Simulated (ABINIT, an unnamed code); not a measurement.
## A GW run on GeS (Pnma) in ABINIT, with inputs changed

A base run on GeS (Pnma), then changed inputs.

Main program and level: ABINIT 10.8.3; PBE and many-body steps on it, plane waves.

## Step 1: The starting structure

The structure is orthorhombic, space group Pnma (No. 62). Conventional cell: a = 10.481 Å, b = 3.646 Å, c = 4.299 Å, α = 90.00°, β = 90.00°, γ = 90.00°. Ge has 3 S at 2.44 to 2.45 Å nearest. Nearest to S lie 3 Ge at 2.44 to 2.45 Å. Farther neighbours and most contacts between anions are not listed.

The cell and positions come from the Crystallography Open Database and are kept as given unless a step says otherwise.

## Step 2: Screening, 1×4×4 mesh, 193 bands, screening to 141.5 eV

This step: ABINIT 10.8.3; RPA screening on PBE, plane waves, norm-conserving pseudopotentials.

The RPA dielectric matrix is built and inverted for each q.

run.abi

```
acell 3*1.0 Angstrom
rprim 
  10.481000000000 0.000000000000 0.000000000000
  0.000000000000 3.646000000000 0.000000000000
  0.000000000000 0.000000000000 4.299000000000
ntypat 2
znucl 32 16
natom 8
typat 1 1 1 1 2 2 2 2
xred 
  0.122100000000 0.250000000000 0.127700000000
  0.377900000000 0.750000000000 0.627700000000
  0.622100000000 0.250000000000 0.372300000000
  0.877900000000 0.750000000000 0.872300000000
  0.849500000000 0.250000000000 0.502300000000
  0.650500000000 0.750000000000 0.002300000000
  0.349500000000 0.250000000000 0.997700000000
  0.150500000000 0.750000000000 0.497700000000
pp_dirpath "pseudos"
pseudos "Ge.upf, S.upf"
ecut 56
ngkpt 1 4 4
nshiftk 1
shiftk 0 0 0
kptopt 1
chksymbreak 0
istwfk *1
occopt 1
irdwfk 1
optdriver 3
nband 193
ecuteps 5.2
inclvkb 2
awtr 1
symchi 1
indata_prefix "in"
outdata_prefix "out"
tmpdata_prefix "tmp"
```

The run is started by

```sh
> OMP_NUM_THREADS=1 mpirun -n 16 abinit run.abi > log
```

What it wrote:

```text
.Version 10.8.3 of ABINIT. v10.8.2 released Aug 2026.

 Symmetries : space group Pn m a (# 62); Bravais oP (primitive ortho.)
[... echo of the input left out ...]
== DATASET  1 ==================================================================
-   mpi_nproc: 16, omp_nthreads: 1 (-1 if OMP is not activated)

--- !DatasetInfo
iteration_state: {dtset: 1, }
dimensions: {natom: 8, nkpt: 9, mband: 193, nsppol: 1, nspinor: 1, nspden: 1, mpw: 22228, }
cutoff_energies: {ecut:  56.0, pawecutdg:  -1.0, }
electrons: {nelect:   1.12000000E+02, charge:   0.00000000E+00, occopt:   1.00000000E+00, tsmear:   1.00000000E-02, }

 SCREENING: Calculation of the susceptibility and dielectric matrices

 Based on a program developped by R.W. Godby, V. Olevano, G. Onida, and L. Reining.
 Incorporated in ABINIT by V. Olevano, G.-M. Rignanese, and M. Torrent.
.Using double precision arithmetic ; gwpc =  8

[... cell and pseudopotentials left out ...]
--------------------------------------------------------------------------------

 ==== K-mesh for the wavefunctions ====
 Number of points in the irreducible wedge :     9
[... list of points left out ...]
 Together with  8 symmetry operations and time-reversal symmetry
 yields    16 points in the full Brillouin Zone.

 ==== Q-mesh for the screening function ====
 Number of points in the irreducible wedge :     9
[... list of points left out ...]
 Together with  8 symmetry operations and time-reversal symmetry
 yields    16 points in the full Brillouin Zone.

 setmesh: FFT mesh size selected  =    90x   32x   36
          total number of points  =       103680

 vcoul_init : cutoff-mode = AUXILIARY_FUNCTION
 q-points for optical limit:   1
     1)      0.000010    0.000020    0.000030

- screening: taking advantage of time-reversal symmetry
- Maximum band index for partially occupied states nbvw = 56
- Remaining bands to be divided among processors   nbcw = 137
- Number of bands treated by each node ~8

 Number of electrons calculated from density =  112.0000; Expected =  112.0000
 average of density, n =  0.101026
 r_s =    1.3320
 omega_plasma =   30.6601 [eV]

 calculating chi0 at frequencies [eV] :
  1    0.000000E+00    0.000000E+00
  2    0.000000E+00    3.066005E+01

--------------------------------------------------------------------------------
  q-point number  1        q = ( 0.000000, 0.000000, 0.000000) [r.l.u.]
--------------------------------------------------------------------------------
[... chi0 elements left out ...]
 For q-point:  0.000010 0.000020 0.000030
  dielectric constant =  11.8234
  dielectric constant without local fields =  13.6745

  Average fulfillment of the sum rule on Im[epsilon] for q-point    1 :     33.95  [%]
[... wings left out ...]
  q-point number  2        q = ( 0.000000, 0.250000, 0.000000) [r.l.u.]
--------------------------------------------------------------------------------
[... chi0 elements left out ...]
  Average fulfillment of the sum rule on Im[epsilon] for q-point    2 :     35.22  [%]

 [... 7 further q-points ...]
```

It took 5.2 min on 16 MPI ranks of Arm Neoverse V1, shared host; peak memory 21 GiB; 83 min of CPU time.

This step gave:

| Item | Value |
| --- | --- |
| ε∞ with local fields, on this mesh, along the program's q direction | 11.82 |
| the same without local fields | 13.67 |
| plasma frequency | 30.66 eV |
| plane waves in the screening matrix | 635 |

Local fields lower ε∞ by 14 %. On a Γ-centred mesh this coarse the value itself is usually too large, while a short band sum pulls it down.

## Step 3: Base

The self-energy is evaluated for the states that the input lists, and the levels follow from it, in one-shot runs by the linearised quasiparticle equation.

This step: G0W0 on PBE, plane waves, norm-conserving pseudopotentials.

Edit run.abi of step 2 so:

```diff
@@ -29,8 +29,15 @@
 irdwfk 1
-optdriver 3
+optdriver 4
 nband 193
+gwcalctyp 0
+ecutsigx 56
+symsigma 1
+nkptgw 1
+kptgw 
+  0.0000000000 0.0000000000 0.0000000000
+bdgw 
+  55 58
 ecuteps 5.2
-inclvkb 2
-awtr 1
-symchi 1
+irdscr 1
+ppmodel 1
 indata_prefix "in"
```

What it wrote:

```text
.Version 10.8.3 of ABINIT. v10.8.2 released Aug 2026.

 Symmetries : space group Pn m a (# 62); Bravais oP (primitive ortho.)
[... echo of the input left out ...]
== DATASET  1 ==================================================================
-   mpi_nproc: 16, omp_nthreads: 1 (-1 if OMP is not activated)

--- !DatasetInfo
iteration_state: {dtset: 1, }
dimensions: {natom: 8, nkpt: 9, mband: 193, nsppol: 1, nspinor: 1, nspden: 1, mpw: 22228, }
cutoff_energies: {ecut:  56.0, pawecutdg:  -1.0, }
electrons: {nelect:   1.12000000E+02, charge:   0.00000000E+00, occopt:   1.00000000E+00, tsmear:   1.00000000E-02, }

 SIGMA: Calculation of the GW corrections

 Based on a program developped by R.W. Godby, V. Olevano, G. Onida, and L. Reining.
 Incorporated in ABINIT by V. Olevano, G.-M. Rignanese, and M. Torrent.
.Using double precision arithmetic ; gwpc =  8

[... cell and pseudopotentials left out ...]
--------------------------------------------------------------------------------

 ==== K-mesh for the wavefunctions ====
 Number of points in the irreducible wedge :     9
[... list of points left out ...]
 Together with  8 symmetry operations and time-reversal symmetry
 yields    16 points in the full Brillouin Zone.

 ==== Q-mesh for screening function ====
 Number of points in the irreducible wedge :     9
[... list of points left out ...]
 Together with  8 symmetry operations and time-reversal symmetry
 yields    16 points in the full Brillouin Zone.

 vcoul_init : cutoff-mode = AUXILIARY_FUNCTION
 q-points for optical limit:   1
     1)      0.000010    0.000020    0.000030
 setmesh: FFT mesh size selected  =   144x   50x   60
          total number of points  =       432000

 Number of electrons calculated from density =  112.0000; Expected =  112.0000
 average of density, n =  0.101026
 r_s =    1.3320
 omega_plasma =   30.6601 [eV]

 === KS Band Gaps ===
  >>>> For spin  1
   Minimum direct gap =   1.1306 [eV], located at k-point      :   0.0000  0.0000  0.0000
   Fundamental gap    =   1.1306 [eV], Top of valence bands at :   0.0000  0.0000  0.0000
                                       Bottom of conduction at :   0.0000  0.0000  0.0000
 SIGMA fundamental parameters:
 PLASMON POLE MODEL  1
 number of plane-waves for SigmaX                22179
 number of plane-waves for SigmaC and W            635
 number of plane-waves for wavefunctions         22179
 number of bands                                   193
 number of independent spin polarizations            1
 number of spinorial components                      1
 number of k-points in IBZ                           9
 number of q-points in IBZ                           9
 number of symmetry operations                       8
 number of k-points in BZ                           16
 number of q-points in BZ                           16
 number of frequencies for dSigma/dE                 9
 frequency step for dSigma/dE [eV]                0.25
 number of omega for Sigma on real axis              0
 max omega for Sigma on real axis  [eV]           0.00
 zcut for avoiding poles [eV]                     0.10

 EPSILON^-1 parameters (SCR file):
 dimension of the eps^-1 matrix on file            635
 dimension of the eps^-1 matrix used               635
 number of plane-waves for wavefunctions         22179
 number of bands                                   193
 number of q-points in IBZ                           9
 number of frequencies                               2
 number of real frequencies                          1
 number of imag frequencies                          1

 matrix elements of self-energy operator (all in [eV])

 Perturbative Calculation

--- !SelfEnergy_ee
iteration_state: {dtset: 1, }
kpoint     : [   0.000,    0.000,    0.000, ]
spin       : 1
KS_gap     :    1.131
QP_gap     :    1.691
Delta_QP_KS:    0.560
data: !SigmaeeData |
     Band     E0 <VxcDFT>   SigX SigC(E0)      Z dSigC/dE  Sig(E)    E-E0       E
       55   4.583 -12.823 -15.086   1.950   0.774  -0.292 -13.065  -0.242   4.341
       56   5.423 -13.494 -15.302   1.641   0.775  -0.290 -13.624  -0.130   5.293
       57   6.554 -11.378  -7.293  -3.543   0.794  -0.259 -10.948   0.430   6.984
       58   8.008 -11.105  -6.965  -3.637   0.795  -0.258 -10.705   0.400   8.408

== END DATASET(S) ==============================================================
================================================================================

 -outvars: echo values of variables after computation  --------
           etotal      0.0000000000E+00
            nband         193
             nkpt           9
          spgroup          62
 [... the other variables as echoed above ...]

 Calculation completed.
```

The job ended after 18 s (16 MPI ranks; peak memory 8.6 GiB; 4.7 min of CPU time).

Numbers from this step:

```yaml
g0w0_gap_on_the_points_computed: 1.691 eV
starting_gap_on_the_mesh: 1.131 eV
k_of_the_valence_top: 0, 0, 0
k_of_the_conduction_bottom: 0, 0, 0
z_at_the_valence_top: 0.775
z_at_the_conduction_bottom: 0.794
least_direct_g0w0_gap_on_the_computed_points: 1.691 eV
```

The gap on the mesh goes from 1.13 eV to 1.69 eV, a correction of +0.56 eV.

## Step 4: Scissors in G

Edit run.abi of step 3 so:

```diff
@@ -42,2 +42,3 @@
 ppmodel 1
+mbpt_sciss 0.5 eV
 indata_prefix "in"
```

What it wrote:

```text
.Version 10.8.3 of ABINIT. v10.8.2 released Aug 2026.

 Symmetries : space group Pn m a (# 62); Bravais oP (primitive ortho.)
[... echo of the input left out ...]
== DATASET  1 ==================================================================
-   mpi_nproc: 16, omp_nthreads: 1 (-1 if OMP is not activated)

--- !DatasetInfo
iteration_state: {dtset: 1, }
dimensions: {natom: 8, nkpt: 9, mband: 193, nsppol: 1, nspinor: 1, nspden: 1, mpw: 22228, }
cutoff_energies: {ecut:  56.0, pawecutdg:  -1.0, }
electrons: {nelect:   1.12000000E+02, charge:   0.00000000E+00, occopt:   1.00000000E+00, tsmear:   1.00000000E-02, }

 SIGMA: Calculation of the GW corrections

 Based on a program developped by R.W. Godby, V. Olevano, G. Onida, and L. Reining.
 Incorporated in ABINIT by V. Olevano, G.-M. Rignanese, and M. Torrent.
.Using double precision arithmetic ; gwpc =  8

[... cell and pseudopotentials left out ...]
--------------------------------------------------------------------------------

 ==== K-mesh for the wavefunctions ====
 Number of points in the irreducible wedge :     9
[... list of points left out ...]
 Together with  8 symmetry operations and time-reversal symmetry
 yields    16 points in the full Brillouin Zone.

 ==== Q-mesh for screening function ====
 Number of points in the irreducible wedge :     9
[... list of points left out ...]
 Together with  8 symmetry operations and time-reversal symmetry
 yields    16 points in the full Brillouin Zone.

 vcoul_init : cutoff-mode = AUXILIARY_FUNCTION
 q-points for optical limit:   1
     1)      0.000010    0.000020    0.000030
 setmesh: FFT mesh size selected  =   144x   50x   60
          total number of points  =       432000

 Number of electrons calculated from density =  112.0000; Expected =  112.0000
[...]
number of q-points in IBZ                           9
 number of symmetry operations                       8
 number of k-points in BZ                           16
 number of q-points in BZ                           16
 number of frequencies for dSigma/dE                 9
 frequency step for dSigma/dE [eV]                0.25
 number of omega for Sigma on real axis              0
 max omega for Sigma on real axis  [eV]           0.00
 zcut for avoiding poles [eV]                     0.10
 scissor energy [eV]                              0.50

 EPSILON^-1 parameters (SCR file):
 dimension of the eps^-1 matrix on file            635
 dimension of the eps^-1 matrix used               635
 number of plane-waves for wavefunctions         22179
 number of bands                                   193
 number of q-points in IBZ                           9
 number of frequencies                               2
 number of real frequencies                          1
 number of imag frequencies                          1

 matrix elements of self-energy operator (all in [eV])

 Perturbative Calculation

--- !SelfEnergy_ee
iteration_state: {dtset: 1, }
kpoint     : [   0.000,    0.000,    0.000, ]
spin       : 1
KS_gap     :    1.131
QP_gap     :    1.741
Delta_QP_KS:    0.611
data: !SigmaeeData |
     Band     E0 <VxcDFT>   SigX SigC(E0)      Z dSigC/dE  Sig(E)    E-E0       E
       55   4.583 -12.823 -15.086   1.989   0.775  -0.290 -13.036  -0.212   4.371
       56   5.423 -13.494 -15.302   1.683   0.777  -0.287 -13.591  -0.097   5.326
       57   6.554 -11.378  -7.293  -3.568   0.795  -0.258 -10.864   0.513   7.067
       58   8.008 -11.105  -6.965  -3.660   0.796  -0.256 -10.621   0.485   8.492

== END DATASET(S) ==============================================================
================================================================================

 -outvars: echo values of variables after computation  --------
           etotal      0.0000000000E+00
            nband         193
             nkpt           9
          spgroup          62
 [... the other variables as echoed above ...]

 Calculation completed.
```

Wall time 18 s (16 MPI ranks); peak memory 8.6 GiB; 4.7 min of CPU time.

Numbers from this step:

```yaml
g0w0_gap_on_the_points_computed: 1.741 eV
starting_gap_on_the_mesh: 1.131 eV
k_of_the_valence_top: 0, 0, 0
k_of_the_conduction_bottom: 0, 0, 0
z_at_the_valence_top: 0.777
z_at_the_conduction_bottom: 0.795
least_direct_g0w0_gap_on_the_computed_points: 1.741 eV
```

## Step 5: Point off the mesh

Edit run.abi of step 4 so:

```diff
@@ -36,5 +36,5 @@
 kptgw 
-  0.0000000000 0.0000000000 0.0000000000
+  0.137 0.291 0
 bdgw 
-  55 58
+  56 57
 ecuteps 5.2
@@ -42,3 +42,2 @@
 ppmodel 1
-mbpt_sciss 0.5 eV
 indata_prefix "in"
```

What it wrote:

```text
.Version 10.8.3 of ABINIT. v10.8.2 released Aug 2026.

 Symmetries : space group Pn m a (# 62); Bravais oP (primitive ortho.)
================================================================================
 Values of the parameters that define the memory need of the present run
     intxc =       0    ionmov =       0      iscf =       7    lmnmax =       6
     lnmax =       6     mgfft =     135  mpssoang =       3    mqgrid =    6673
     natom =       8  nloc_mem =       1    nspden =       1   nspinor =       1
    nsppol =       1      nsym =       8    n1xccc =    2501    ntypat =       2
    occopt =       1   xclevel =       2
-    mband =         193        mffmem =           1         mkmem =           1
       mpw =       22228          nfft =      388800          nkpt =           9
================================================================================
  Rough estimation (10% accuracy) of disk space for files :
================================================================================

--------------------------------------------------------------------------------
------------- Echo of variables that govern the present computation ------------
--------------------------------------------------------------------------------
 -outvars: echo values of preprocessed input variables --------
            acell      1.8897261259E+00  1.8897261259E+00  1.8897261259E+00 Bohr

             bdgw          56      57
      chksymbreak           0
             ecut      5.60000000E+01 Hartree
          ecuteps      5.20000000E+00 Hartree
         ecutsigx      5.60000000E+01 Hartree
          ecutwfn      5.60000000E+01 Hartree
-          fftalg         312
           irdscr           1
           irdwfk           1

              ixc     -101130
[...]
- Ge Generated using ONCVPSP code by D. R. Hamann
- 32.00000  22.00000  171031                  znucl, zion, pspdat
12 -101130 2 -1 1560                          pspcod,pspxc,lmax,lloc,mmax
     nproj     2     2     2
  pspatm : epsatm=   22.66992952
         --- l  ekb(1:nproj) -->
[...]
pspatm: atomic psp has been read  and splines computed

- S Generated using ONCVPSP code by D. R. Hamann
- 16.00000   6.00000  220131                  znucl, zion, pspdat
12 -101130 2 -1 1148                          pspcod,pspxc,lmax,lloc,mmax
     nproj     2     2     2
  pspatm : epsatm=    9.04179067
         --- l  ekb(1:nproj) -->
[...]
1    3.022426    0.737017
             2   -5.033160   -1.531047
 pspatm: atomic psp has been read  and splines computed

   1.42068506E+04                                ecore*ucvol(ha*bohr**3)
--------------------------------------------------------------------------------

 ==== K-mesh for the wavefunctions ====
 Number of points in the irreducible wedge :     9
 Reduced coordinates and weights :

     1)     0.00000000E+00  0.00000000E+00  0.00000000E+00       0.06250
     2)     0.00000000E+00  2.50000000E-01  0.00000000E+00       0.12500
     3)     0.00000000E+00  5.00000000E-01  0.00000000E+00       0.06250
[...]
8)     0.00000000E+00  2.50000000E-01  5.00000000E-01       0.12500
     9)     0.00000000E+00  5.00000000E-01  5.00000000E-01       0.06250

 Together with  8 symmetry operations and time-reversal symmetry
 yields    16 points in the full Brillouin Zone.

--- !ERROR
message: |
    k-point [ 1.3700E-01,  2.9100E-01,  0.0000E+00]  not in the list of k points treated in the preparatory SCF run.
     Change kptgw, or shiftk of previous run.

--- !ERROR
message: |
    k-point [ 1.3700E-01,  2.9100E-01,  0.0000E+00]  not in the list of k points treated in the preparatory SCF run.
     Change kptgw, or shiftk of previous run.

--- from the log ---
k-point [ 1.3700E-01,  2.9100E-01,  0.0000E+00]  not in the list of k points treated in the preparatory SCF run.
     Change kptgw, or shiftk of previous run.
```

Elapsed: 4.1 s, on 16 MPI ranks; peak memory 0.71 GiB.

The run stopped with an error after 4.1 s.

The program's words: k-point [ 1.3700E-01,  2.9100E-01,  0.0000E+00]  not in the list of k points treated in the preparatory SCF run. Change kptgw, or shiftk of previous run.

The fault put into this input: point off the mesh.

## Step 6: The runs together

Times are wall times on 16 MPI ranks of Arm Neoverse V1, shared host, good to a factor of about two. A run's time includes the screening step that it read.

```csv
run,mesh,bands,screening cutoff (eV),DFT gap (eV),gap on the mesh (eV),direct (eV),ε∞ used,time
base,1×4×4,193,141.5,1.131,1.691,1.691,11.82,5.5 min
scissors in G,1×4×4,193,141.5,1.131,1.741,1.741,11.82,5.5 min
```

## Step 7: Results

| Item | Value |
| --- | --- |
| base | 1.691 eV |
| scissors in G | 1.741 eV |
| known limits | not at the basis limit; no spin-orbit coupling; coarse k mesh |

In words: Scissors in G: +0.050 eV against base (keys changed: mbpt_sciss). Bands and cutoff are finite, so the gap is not at the basis limit. The miss can reach some tenths of an eV and take either sign; the mesh is an error of its own. In the G0W0 runs levels were corrected at 1 k point alone, so a gap called «on the mesh» is the least over those, and an edge elsewhere would be missed. The 1×4×4 mesh is coarse for this cell, which bears on the long-range parts of exchange and screening. The many-body steps are scalar-relativistic: spin-orbit coupling is not in them.

[Paths, hosts, dates, memory and timing lines, banners, echoed tables and standing remarks are left out of the program output.]

[Logs are printed without paths, hosts, clocks, repeated set-up lines and the standing remarks that a program may print on its own settings, such as how far it seeks lower states.]

[Runs of the session that timed out or met a known fault of the program may be left out.]

[Hosts, paths, dates, database ids (printed as entryN), source tags and the programs' standing remarks are cut or masked in the printed files.]

[G0W0 gaps are taken among the corrected bands and points alone; a level outside them can change the order at an edge.]

[Where the unnamed code stands beside ABINIT at settings called matched, ABINIT's density can come from a denser mesh and the files from another edition; pairs whose starting gaps differed by over 0.03 eV were left out, so agreement reads better than it is.]
